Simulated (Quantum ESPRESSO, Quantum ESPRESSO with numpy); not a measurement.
## C (Diamond): gap against imposed strain, fitted and tested on a withheld row

System: C (Diamond), 2 C in the cell. From the study “C (Diamond) under biaxial strain, [001] free”.

Method: DFT PBEsol, scalar-relativistic, plane waves, GBRV ultrasoft pseudopotentials (Quantum ESPRESSO 7.5). Settings shared by all rows: cutoff 45 Ry, 8×8×8 k-mesh. Under compression the gap changes by -130 meV for each per cent of compression (line through 5 points, worst residual 1 meV). Under tension the gap changes by -352 meV for each per cent of tension (line through 5 points, worst residual 4 meV). The strain splits the valence top: the next level lies 98 meV below it at -0.5 % and 94 meV below it at +0.5 %. Without spin–orbit coupling, spacings that are not well above its splitting, and the hole masses, are not those of the real crystal. Semilocal functionals usually give gaps that are too small, and light masses that are too light along with them.

In-plane strain imposed, axis [001] free.

Computed values, one withheld:

```csv
imposed strain,gap (eV)
-0.02,3.7752
-0.015,3.8414
-0.01,3.9068
-0.005,3.9708
0,?
0.005,3.8536
0.01,3.6759
0.015,3.5015
0.02,3.3310
```

Q: What gap should the row at imposed strain = 0 hold? Fit a suitable law to the other rows.

**Law.** Strain of this kind splits degenerate edges, and another branch bounds the gap on each side of zero, so two straight lines meet in a kink at x = 0, where x is the imposed strain. In symbols, E_g = c0 + c1 min(x, 0) + c2 max(x, 0), with gap in eV.

**Fit.** Least squares on 8 rows gives c0 = 4.03133, c1 = 12.6923 and c2 = -35.1957.

| imposed strain | computed | fit | computed − fit |
| --- | --- | --- | --- |
| -0.02 | 3.7752 | 3.77748 | -0.00228 |
| -0.015 | 3.8414 | 3.84095 | 0.00045 |
| -0.01 | 3.9068 | 3.90441 | 0.00239 |
| -0.005 | 3.9708 | 3.96787 | 0.00293 |
| 0.005 | 3.8536 | 3.85535 | -0.00175 |
| 0.01 | 3.6759 | 3.67937 | -0.00347 |
| 0.015 | 3.5015 | 3.50339 | -0.00189 |
| 0.02 | 3.3310 | 3.32742 | 0.00358 |

The gap moves by -127 meV for each per cent of compression and by -352 meV for each per cent of tension.

**Prediction.** At imposed strain = 0 the law predicts 4.03133 eV. The computed value is 4.0344 eV, 0.00307 above the prediction (0.1 % of it). The row lies between fitted rows, so this is an interpolation. The miss is about equal to the rms residual of the fit, 0.00253.

Measured cost of this study's runs, whether or not they are used above (Quantum ESPRESSO's pw.x, PBEsol, C, 2 atoms, cutoff 45 Ry), all on 3 MPI ranks of Intel Xeon at 2.80GHz (Skylake/Cascade Lake), shared host:

| run | k-mesh | dense mesh | runs | wall time |
| --- | --- | --- | --- | --- |
| SCF | 8×8×8 | – | 23 | 2.4 to 4.5 s each |
| cell relaxation | 8×8×8 | – | 1 | 5.3 s |
| states at fixed density | 16×16×16 | 16×16×16 | 1 | 9.6 s |
| bands at fixed density | – | – | 36 | 2.5 to 11 s each |
| states at fixed density | 12×12×12 | 12×12×12 | 8 | 4.5 to 6.4 s each |

Each time is that of one step. Some steps read the files of earlier runs, which need not all be listed here.

[Launcher and loader lines and one remark on files are left out of these logs.]

[Logs are printed without paths, hosts, clocks, repeated set-up lines and the standing remarks that a program may print on its own settings, such as how far it seeks lower states.]

[Hosts, paths, dates, database ids (printed as entryN), source tags and the programs' standing remarks are cut or masked in the printed files.]
